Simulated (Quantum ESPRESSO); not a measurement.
## LiCl: heat capacity C_V against temperature, fitted and tested on a withheld row

The database entry behind the starting cell differs from later determinations by our own check (0.1 to 0.3 % short, probably kX units), so it need not match the best structure at ambient conditions.

System: LiCl, 1 Li and 1 Cl in the cell, space group Fm-3m. Cell as run: a = 3.510, b = 3.510, c = 3.510 Å, angles 60.0, 60.0, 60.0°, 2 atoms. From the study “LiCl (Fm-3m): phonons by linear response”.

Method: DFT LDA, scalar-relativistic, plane waves, PseudoDojo norm-conserving pseudopotentials (Quantum ESPRESSO 7.5). Settings shared by all rows: cutoff 81 Ry, 8×8×8 k-mesh, fixed occupations, 4×4×4 q-mesh, acoustic sum rule “simple”, DOS mesh 16×16×16. These are harmonic frequencies at zero temperature: anharmonic shifts and linewidths and thermal expansion are left out.

Harmonic thermodynamic functions per atom, summed over the density of states scaled to three modes an atom; melting is ignored.

Computed values, one withheld:

| temperature (K) | heat capacity C_V (J/mol-atom/K) |
| --- | --- |
| 0 | 0.00 |
| 50 | 4.09 |
| 100 | 12.76 |
| 200 | 20.40 |
| 300 | 22.72 |
| 400 | ? |
| 500 | 24.10 |
| 600 | 24.35 |
| 700 | 24.50 |
| 800 | 24.61 |
| 900 | 24.68 |
| 1000 | 24.73 |

Q: Fit the rows given and predict the heat capacity C_V at temperature = 400 K.

**Law.** At high temperature the harmonic heat capacity approaches 3R as C_V = 3R (1 − Θ²/20T² + b/T⁴), a parabola in 1/T², with Θ the second-moment Debye temperature. Only rows above 0.85 × 3R are used. In symbols, C_V = c0 + c1 w + c2 w², w = 10⁴/T², with heat capacity C_V in J/mol-atom/K.

**Fit.** Least squares on 7 rows gives c0 = 24.9461, c1 = -21.8911 and c2 = 16.7181.

```csv
temperature (K),w,computed,fit,computed − fit
300,0.11111,22.72,22.720,0.000
500,0.04,24.10,24.097,0.003
600,0.027778,24.35,24.351,-0.001
700,0.020408,24.50,24.506,-0.006
800,0.015625,24.61,24.608,0.002
900,0.012346,24.68,24.678,0.002
1000,0.01,24.73,24.729,0.001
```

The intercept, 24.95, stands against 3R = 24.94 J/(mol K). From the linear term, Θ = √(−20 × 10⁴ c1 / c0) = 419 K.

**Prediction.** At temperature = 400 K, w = 0.0625, so the law predicts 23.643 J/mol-atom/K. The computed value is 23.64 J/mol-atom/K, within one unit of its last digit of the prediction. The row lies between fitted rows, so this is an interpolation. The miss is of the size of the rounding of the printed values.

Wall times in the study that this comes from, which may hold more runs than are used here (LDA, LiCl, 2 atoms, k-mesh 8×8×8, cutoff 81 Ry), on shared hosts:

| program | run | q-mesh | hardware | wall time |
| --- | --- | --- | --- | --- |
| Quantum ESPRESSO's pw.x | SCF | – | 4 MPI ranks of Arm Neoverse V2 | 2.9 s |
| Quantum ESPRESSO's ph.x | phonons by linear response | 4×4×4 | 4 MPI ranks of Arm Neoverse V2 | 13 min |
| Quantum ESPRESSO's matdyn.x | phonon density of states | 4×4×4 | 1 thread of Arm Neoverse V2 | 3.7 s |

Each time is that of one step. Some steps read the files of earlier runs, which need not all be listed here.

[Host names and launcher messages were left out of these logs when they were recorded.]

[Logs are printed without paths, hosts, clocks, repeated set-up lines and the standing remarks that a program may print on its own settings, such as how far it seeks lower states.]

[Hosts, paths, dates, database ids (printed as entryN), source tags and the programs' standing remarks are cut or masked in the printed files.]
